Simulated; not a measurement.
## GdSbPd: which magnetic order is lowest

Wanted: the moments of GdSbPd and the energy of each order that was tried.

Main program and level: unnamed code; PBEsol with U = 6 eV on Gd f; plane-wave spin-polarised DFT, collinear, default PAW files, self-consistent single point.

This is a report of a sequence of runs, with most program output left out.

In doubt: couplings from runs with rigid moments are approximate, which bears on exchange couplings and what follows from them.

## (1) The starting structure

The structure is hexagonal, space group P6_3mc (No. 186). The conventional cell has a = 4.593 Å, b = 4.593 Å, c = 7.525 Å, α = 90.00°, β = 90.00°, γ = 120.00°. Nearest to Gd lie 3 Pd at 2.96 Å and 3 Sb at 3.15 Å. Nearest to Sb lie 4 Pd at 2.75 to 3.02 Å and 3 Gd at 3.15 Å. Nearest to Pd lie 4 Sb at 2.75 to 3.02 Å and 3 Gd at 2.96 Å. Farther neighbours are not listed.

## (2) Order 1, typed as ferro ++

A self-consistent run from these starting moments shows which magnetic state they lead to.

All moments start parallel, the simplest order.

Input file input.yaml:

```yaml
crystal:
  lattice:
    - [4.5925769966, 0.0, 0.0]
    - [-2.2962884983, 3.9772883479, 0.0]
    - [0.0, 0.0, 7.52517552]
  atoms:
    - { symbol: Gd, position: [0.0, 0.0, 0.49776405], spin: 7.0 }
    - { symbol: Gd, position: [0.0, 0.0, 0.99776405], spin: 7.0 }
    - { symbol: Sb, position: [0.33333333, 0.66666667, 0.72429102] }
    - { symbol: Sb, position: [0.66666667, 0.33333333, 0.22429102] }
    - { symbol: Pd, position: [0.66666667, 0.33333333, 0.82272491] }
    - { symbol: Pd, position: [0.33333333, 0.66666667, 0.32272491] }
magnetization:
  spin_polarized: true
kpoints:
  mp_grid: { grid: [10, 10, 6] }
hamiltonian:
  xc: pbesol
  hubbard:
    sites: [{ species: Gd, l: f, u_eff: 6.0 }]
    projectors: ortho-atomic
scf:
  occupations: { method: fermi_dirac, width: 0.05 }
checkpoint:
  write: ground.run
  compress: false
  write_wavefunctions: false
  write_every: 100000
output:
  write_density: true
  write_potential: true
  elf: true
  volumetric_format: npy
```

Launch:

```bash
$ dft run input.yaml --threads 4 --pin off --max-ram 8192MiB --backend cpu --events-out ev --progress --plain --runs-dir out
```

The job ended after 58 s (4 threads of Arm Neoverse V1, shared host; peak memory 1.2 GiB; 3.7 min of CPU time).

Site moment by atom:

```csv
atom,site moment (μB)
Gd1,7.06
Gd2,7.06
Sb3,-0.05
Sb4,-0.05
Pd5,-0.06
Pd6,-0.06
```

The run ends ferromagnetic, with moments up to 7.06 μB.

Spin density in the ac plane at fractional y = 0.333, with atoms of Sb and Pd within 0.2 Å of it.

Values in units of 1e-2 e/Å³, 22 rows by 14 columns, each cell a mean:
```
 0.8  1.1  1.3  1.1  0.8  0.5  0.3  0.0 -0.2 -0.2 -0.2  0.0  0.2  0.5
 0.5  0.7  0.8  0.7  0.6  0.4  0.2 -0.2 -0.9 -1.1 -1.0 -0.4  0.1  0.4
 0.3  0.3  0.3  0.3  0.3  0.2 -0.1 -0.9 -2.3 -2.7 -2.6 -1.2 -0.2  0.2
 0.0  0.0  0.1  0.0  0.0  0.0 -0.3 -1.2 -3.2 -4.0 -3.6 -1.7 -0.4 -0.1
-0.1 -0.1 -0.1 -0.1 -0.1 -0.2 -0.3 -1.0 -2.7 -3.3 -3.0 -1.5 -0.5 -0.2
-0.1 -0.1 -0.1 -0.1 -0.2 -0.2 -0.3 -0.6 -1.3 -1.6 -1.4 -0.8 -0.3 -0.2
-0.1  0.0  0.0  0.0 -0.1 -0.1 -0.2 -0.3 -0.5 -0.6 -0.5 -0.3 -0.2 -0.1
 0.1  0.1  0.2  0.1  0.1  0.0  0.0 -0.1 -0.2 -0.2 -0.2 -0.1  0.0  0.0
 0.3  0.4  0.5  0.4  0.3  0.2  0.1  0.0  0.0 -0.1  0.0  0.0  0.1  0.2
 0.6  0.8  1.0  0.9  0.6  0.4  0.2  0.1  0.0  0.0  0.0  0.1  0.2  0.3
 0.8  1.3  1.5  1.3  0.9  0.5  0.3  0.1  0.0  0.0  0.0  0.1  0.2  0.4
 0.8  1.3  1.6  1.3  0.9  0.5  0.2  0.1  0.0 -0.1 -0.1  0.0  0.2  0.4
 0.6  0.9  1.1  1.0  0.6  0.3  0.1 -0.1 -0.3 -0.3 -0.3 -0.2  0.0  0.3
 0.3  0.5  0.6  0.5  0.4  0.1 -0.2 -0.4 -0.6 -0.7 -0.7 -0.5 -0.2  0.0
 0.0  0.2  0.2  0.2  0.1 -0.1 -0.4 -0.7 -0.7 -0.7 -0.7 -0.7 -0.5 -0.2
-0.1  0.0  0.0  0.0 -0.1 -0.3 -0.6 -0.6 -0.3 -0.3 -0.3 -0.5 -0.6 -0.4
-0.1  0.0  0.1  0.0 -0.1 -0.3 -0.6 -0.5 -0.2 -0.3 -0.2 -0.3 -0.6 -0.4
 0.0  0.1  0.2  0.1  0.0 -0.2 -0.6 -0.5 -0.2 -0.3 -0.2 -0.4 -0.6 -0.3
 0.1  0.3  0.4  0.3  0.2 -0.1 -0.5 -0.7 -0.6 -0.5 -0.5 -0.7 -0.6 -0.2
 0.3  0.5  0.7  0.6  0.4  0.1 -0.3 -0.6 -0.9 -1.0 -0.9 -0.7 -0.3  0.0
 0.6  0.9  1.1  1.0  0.6  0.3  0.0 -0.3 -0.6 -0.7 -0.6 -0.4 -0.1  0.2
 0.8  1.2  1.5  1.3  0.8  0.5  0.2  0.0 -0.2 -0.3 -0.2 -0.1  0.1  0.4
```
Columns run along a (4.6 Å), rows up along c (7.5 Å). Atoms in or near the plane, at fractional coordinates: Sb at (0.67, 0.22), Pd at (0.67, 0.82).

Valence density in the ac plane at fractional y = 0.333, with atoms of Sb and Pd within 0.2 Å of it. It is the smooth field of the valence electrons, not physical close to the nuclei.

Values in e/Å³, 22 rows by 14 columns, each cell a mean:
```
 0  0  0  0  0  0  0  0  0  1  1  0  0  0
 0  0  0  0  0  0  0  1  2  3  3  1  0  0
 0  0  0  0  0  0  1  2  7 10  8  3  1  0
 0  0  0  0  0  0  1  4 10 13 12  5  1  0
 0  0  0  0  0  0  1  3  8 11  9  4  1  0
 0  0  0  0  0  0  0  1  3  5  4  1  0  0
 0  0  0  0  0  0  0  0  1  1  1  0  0  0
 0  0  0  0  0  0  0  0  0  0  0  0  0  0
 0  0  0  0  0  0  0  0  0  0  0  0  0  0
 0  0  0  0  0  0  0  0  0  0  0  0  0  0
 0  0  0  0  0  0  0  0  0  0  0  0  0  0
 0  0  0  0  0  0  0  0  0  0  0  0  0  0
 0  0  0  0  0  0  0  0  0  0  0  0  0  0
 0  0  0  0  0  0  0  0  0  0  0  0  0  0
 0  0  0  0  0  0  0  0  1  1  1  1  0  0
 0  0  0  0  0  0  0  1  4  8  5  2  1  0
 0  0  0  0  0  0  1  2  9 18 12  3  1  0
 0  0  0  0  0  0  1  2  7 14 10  2  1  0
 0  0  0  0  0  0  0  1  2  3  3  1  0  0
 0  0  0  0  0  0  0  0  1  1  1  0  0  0
 0  0  0  0  0  0  0  0  0  0  0  0  0  0
 0  0  0  0  0  0  0  0  0  0  0  0  0  0
```
Columns run along a (4.6 Å), rows up along c (7.5 Å). Atoms in or near the plane, at fractional coordinates: Sb at (0.67, 0.22), Pd at (0.67, 0.82).

ELF in the ac plane at fractional y = 0.333, with atoms of Sb and Pd within 0.2 Å of it. It is the smooth field of the valence electrons, not physical close to the nuclei.

Ten even steps from '_' (0.00) to '@' (0.54), each cell a mean:
```
::........--==============--
--::....::==++++##%%%%**++==
++==--==++++++##@@%%@@%%++++
**########++++%%%%++##@@**==
##@@@@@@%%++==%%@@##%%%%++==
%%@@@@@@@@**==++%%@@@@**==++
%%@@@@@@@@**====++****====++
**########**==============++
--======--------------------
::::::::::::................
..::::::....................
::::::::::::::--======--::::
----------==++##########**==
++==++==++**%%%%######%%%%**
++++++++++##%%##++++++**%%%%
**++++++**%%##++::__..==##%%
##++++++**%%##==______--**%%
##++==++**@@##==______--**@@
++--::--++%%%%**==::--++%%@@
--......::++@@%%##****%%@@##
..........--##@@%%%%%%@@##==
....::....::++++++++++++++--
```
Columns run along a (4.6 Å), rows up along c (7.5 Å). Atoms in or near the plane, at fractional coordinates: Sb at (0.67, 0.22), Pd at (0.67, 0.82).

## (3) Order 2, typed as antiferro +−

Now an order with opposed moments, at the same cutoff and smearing.

Edit input.yaml of step 2 so:

```diff
@@ -7,3 +7,3 @@
     - { symbol: Gd, position: [0.0, 0.0, 0.49776405], spin: 7.0 }
-    - { symbol: Gd, position: [0.0, 0.0, 0.99776405], spin: 7.0 }
+    - { symbol: Gd, position: [0.0, 0.0, 0.99776405], spin: -7.0 }
     - { symbol: Sb, position: [0.33333333, 0.66666667, 0.72429102] }
@@ -28,6 +28 @@
   write_every: 100000
-output:
-  write_density: true
-  write_potential: true
-  elf: true
-  volumetric_format: npy
```

Run time: 67 s. Hardware: 4 threads; peak memory 1.4 GiB.

Site moment by atom:

```csv
atom,site moment (μB)
Gd1,7.07
Gd2,-7.07
Sb3,0.00
Sb4,0.00
Pd5,0.01
Pd6,-0.01
```

The run ends antiferromagnetic, with moments up to 7.07 μB, 1.06 meV an atom below the first run in free energy.

## (4) Order 3, typed as antiferro q=(0,1/2,0) +−−+

Wavevectors q are in fractions of the reciprocal vectors of the first cell as typed.

This order needs a doubled cell of 12 atoms.

input.yaml, the sections that differ from step 3:

```yaml
crystal:
  lattice:
    - [4.5925769966, 0.0, 0.0]
    - [-4.5925769966, 7.9545766958, 0.0]
    - [0.0, 0.0, 7.52517552]
  atoms:
    - { symbol: Gd, position: [0.0, 0.0, 0.49776405], spin: 7.0 }
    - { symbol: Gd, position: [0.0, 0.5, 0.49776405], spin: -7.0 }
    - { symbol: Gd, position: [0.0, 0.0, 0.99776405], spin: -7.0 }
    - { symbol: Gd, position: [0.0, 0.5, 0.99776405], spin: 7.0 }
    - { symbol: Sb, position: [0.33333333, 0.333333335, 0.72429102] }
    - { symbol: Sb, position: [0.33333333, 0.833333335, 0.72429102] }
    - { symbol: Sb, position: [0.66666667, 0.166666665, 0.22429102] }
    - { symbol: Sb, position: [0.66666667, 0.666666665, 0.22429102] }
    - { symbol: Pd, position: [0.66666667, 0.166666665, 0.82272491] }
    - { symbol: Pd, position: [0.66666667, 0.666666665, 0.82272491] }
    - { symbol: Pd, position: [0.33333333, 0.333333335, 0.32272491] }
    - { symbol: Pd, position: [0.33333333, 0.833333335, 0.32272491] }
kpoints:
  mp_grid: { grid: [10, 5, 6] }
# magnetization, hamiltonian, scf, checkpoint: as in step 3
```

The job ended after 6.5 min (4 threads; peak memory 4.7 GiB).

Residual by cycle:

cycle, log10 residual and a bar from the least value:
```
        1        3.0 ##############################
        2        1.3 ########################
        3        0.6 ######################
        4        0.2 ####################
        5       -0.5 ##################
        6       -1.0 #################
        7       -1.4 ###############
        8       -2.1 #############
        9       -2.7 ###########
       10       -4.4 #####
       11       -5.9
```

The run was cut off at its time limit.

After 11 cycles the residual stands at 1.2e-6.

## (5) Run 4 (antiferro q=(0,1/2,0) +−+−)

This order needs a doubled cell of 12 atoms.

Edit input.yaml of step 4 so:

```diff
@@ -8,4 +8,4 @@
     - { symbol: Gd, position: [0.0, 0.5, 0.49776405], spin: -7.0 }
-    - { symbol: Gd, position: [0.0, 0.0, 0.99776405], spin: -7.0 }
-    - { symbol: Gd, position: [0.0, 0.5, 0.99776405], spin: 7.0 }
+    - { symbol: Gd, position: [0.0, 0.0, 0.99776405], spin: 7.0 }
+    - { symbol: Gd, position: [0.0, 0.5, 0.99776405], spin: -7.0 }
     - { symbol: Sb, position: [0.33333333, 0.333333335, 0.72429102] }
```

It took 6.5 min on 4 threads; peak memory 4.7 GiB.

Residual by cycle:

cycle, log10 residual and a bar from the least value:
```
        1        3.0 ##############################
        2        1.3 ########################
        3        0.7 ######################
        4        0.1 ####################
        5       -0.6 ##################
        6       -1.0 ################
        7       -1.4 ###############
        8       -2.0 #############
        9       -2.6 ###########
       10       -4.3 #####
       11       -5.8
```

The run was cut off at its time limit.

After 11 cycles the residual stands at 1.6e-6.

## (6) Start 5: antiferro q=(0,0,1/2) +−+−

The density is converged from the given moments; the state reached depends on that start.

The cell is doubled to 12 atoms to hold this order.

input.yaml, the sections that differ from step 5:

```yaml
crystal:
  lattice:
    - [4.5925769966, 0.0, 0.0]
    - [-2.2962884983, 3.9772883479, 0.0]
    - [0.0, 0.0, 15.05035104]
  atoms:
    - { symbol: Gd, position: [0.0, 0.0, 0.248882025], spin: 7.0 }
    - { symbol: Gd, position: [0.0, 0.0, 0.748882025], spin: -7.0 }
    - { symbol: Gd, position: [0.0, 0.0, 0.498882025], spin: 7.0 }
    - { symbol: Gd, position: [0.0, 0.0, 0.998882025], spin: -7.0 }
    - { symbol: Sb, position: [0.33333333, 0.66666667, 0.36214551] }
    - { symbol: Sb, position: [0.33333333, 0.66666667, 0.86214551] }
    - { symbol: Sb, position: [0.66666667, 0.33333333, 0.11214551] }
    - { symbol: Sb, position: [0.66666667, 0.33333333, 0.61214551] }
    - { symbol: Pd, position: [0.66666667, 0.33333333, 0.411362455] }
    - { symbol: Pd, position: [0.66666667, 0.33333333, 0.911362455] }
    - { symbol: Pd, position: [0.33333333, 0.66666667, 0.161362455] }
    - { symbol: Pd, position: [0.33333333, 0.66666667, 0.661362455] }
kpoints:
  mp_grid: { grid: [10, 10, 3] }
# magnetization, hamiltonian, scf, checkpoint: as in step 5
```

Run time: 5 min. Hardware: 4 threads; peak memory 2.9 GiB; 20 min of CPU time.

The run ends antiferromagnetic, with moments up to 7.07 μB, 0.927 meV an atom below the first run in free energy.

## (7) Ranking

Lowest of the starts tried; no proof of the ground state. Ranking, by row:

```csv
typed order,final state,order kept,energy over the lowest (meV an atom),energy (meV a magnetic atom),largest moment (μB),net moment (μB a cell),atoms
antiferro +-,antiferromagnetic,yes,0,0,7.07,0,6
"antiferro q=(0,0,1/2) +-+-",antiferromagnetic,yes,0.135,0.405,7.066,0,12
ferro ++,ferromagnetic,yes,1.062,3.185,7.056,14.09,6
```

## (8) Check by the couplings

Couplings from a run on the lowest state (rigid moments), the nearest shells, then any above a tenth of the largest J:

```csv
pair,distance (Å),mean J (meV),range within the shell (meV)
Gd–Gd,3.76,0.493,0
Gd–Gd,4.59,-0.256,0
Gd–Gd,5.94,-0.179,0
Gd–Gd,7.53,0.112,0
Gd–Gd,7.95,-0.0456,0
Gd–Gd,8.80,-0.0620,0.079
Gd–Gd,8.82,-0.0434,0
Gd–Gd,9.19,-0.0106,0
```

With E = −Σ J e·e over ordered pairs, summed pair by pair out to 11.29 Å, the orders cost (meV a magnetic atom):

```csv
typed order,self-consistent,from the couplings
antiferro +-,0.0,0.0
"antiferro q=(0,0,1/2) +-+-",0.4,0.9
ferro ++,3.2,4.2
```

## (9) Outcome

```
lowest of the finished runs       : antiferromagnetic (typed antiferro +−)
largest site moment in that state : 7.07 μB
net moment a cell in that state   : 0 μB
next state                        : antiferromagnetic, 0.405 meV a magnetic atom higher
```

Of the runs that finished, the antiferromagnetic state from the start «antiferro +−» lies lowest, with moments up to 7.07 μB, 0.41 meV a magnetic atom below the next, another antiferromagnetic state. The two lowest states lie so close that the mesh, the functional or spin–orbit coupling could swap them. The moments on Gd change by no more than 1 % between the orders, so they keep their size. A coupling run on the lowest state with moments reads a negative rotation (-6.1 meV a cell at q = (0.00, -0.50, 0.00) of its cell, a point of a coarse mesh), so another order, collinear or not, may lie lower; for orders in the ranking the self-consistent energies outweigh this reading. The couplings rank the orders as the self-consistent runs do; the largest miss is 0.974 meV, on an order at 3.19 meV. Not in the ranking, since the run did not finish: «antiferro q=(0,1/2,0) +−−+» and «antiferro q=(0,1/2,0) +−+−». When it was cut, «antiferro q=(0,1/2,0) +−+−» had a Harris–Foulkes energy 1.4 meV an atom below the lowest ranked state, so the ranking may miss the ground state. These are free energies at a smearing of 0.05 eV; extrapolated to zero width the step to the next state is 0.537 meV a magnetic atom.

**Limits.** Only free energies at a smearing of 0.05 eV are compared; with states at the Fermi level the differences shift at zero width. Only 3 distinct end states were reached, which is no proof of the ground state: further patterns and wavevectors are not in the ranking. The cell is a computed entry of a database, at its computed volume; whether it is the phase that this substance takes at low temperature was not checked, so the results belong to this structure alone. The 4f shell is half filled, so it carries no orbital moment to first order.

[Logs and program files are shortened in this print: banners, set-up blocks, solver, clock and traceback lines can be left out without a mark of their own.]

[Logs are printed without paths, hosts, clocks, repeated set-up lines and the standing remarks that a program may print on its own settings, such as how far it seeks lower states.]

[Hosts, paths, dates, database ids (printed as entryN), source tags and the programs' standing remarks are cut or masked in the printed files.]

[Where a cell is said to come from a database of computed structures, the database is the Materials Project.]
